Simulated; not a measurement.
# Calculated records

```cif
data_ba
_symmetry_space_group_name_H-M 'Im-3m'
_symmetry_Int_Tables_number 229
_cell_length_a 5.0186
_cell_length_b 5.0186
_cell_length_c 5.0186
_cell_angle_alpha 90.000
_cell_angle_beta 90.000
_cell_angle_gamma 90.000
_cell_volume 126.40
loop_
_atom_site_label
_atom_site_type_symbol
_atom_site_symmetry_multiplicity
_atom_site_Wyckoff_symbol
_atom_site_fract_x
_atom_site_fract_y
_atom_site_fract_z
_atom_site_occupancy
Ba1 Ba 2 a 0.00000 0.00000 0.00000 1
_calc_subject 'Ba (Im-3m, 1 atom in the cell): from the cell to its phonons'
_calc_method 'DFT PBE, scalar-relativistic, plane waves, norm-conserving pseudopotentials'
_calc_program 'unnamed code'
_calc_settings_of_one_run 'cutoff 770 eV, 12×12×12 k-mesh, 4×4×4 q-mesh, Methfessel-Paxton occupations, smearing width 0.2 eV, PAW set nc'
_calc_cost '3 runs, 2.7 min in all on 4 threads of Arm Neoverse V1, shared host (the runs of this entry)'
_calc_notes 'The database entry behind the starting cell differs from later determinations by our own check (0.1 to 0.3 % short, probably kX units). With no gap, or one that is small against the smearing, the frequencies hang on the k mesh and the smearing, most of all near Kohn anomalies. Spin-orbit coupling is left out, which can matter for the heavy elements here. These are harmonic frequencies at zero temperature: anharmonic shifts, linewidths and thermal expansion are left out.'
_calc_space_group_after_relaxation_within_0p01_a 'Im-3m'
_calc_volume_per_atom '63.2 Å³'
_calc_electronic_character 'no gap on this mesh'
_calc_lowest_mode_on_the_q_mesh_acoustic_modes_at_gamma_apart '18.1 cm⁻¹'
_calc_highest_frequency_on_the_path_or_at_a_solved_wavevector '74.9 cm⁻¹'
_calc_zero_point_energy_per_atom '9.38 meV'
_calc_heat_capacity_at_300_k '24.8 J/(mol atoms K)'
_calc_vibrational_entropy_at_300_k '62.0 J/(mol atoms K)'
_calc_debye_temperature_second_moment '98 K'
_calc_imaginary_modes_on_the_4x4x4_q_mesh 'none'
```

[Logs are printed without paths, hosts, clocks, repeated set-up lines and the standing remarks that a program may print on its own settings, such as how far it seeks lower states.]

[Hosts, paths, dates, database ids (printed as entryN), source tags and the programs' standing remarks are cut or masked in the printed files.]
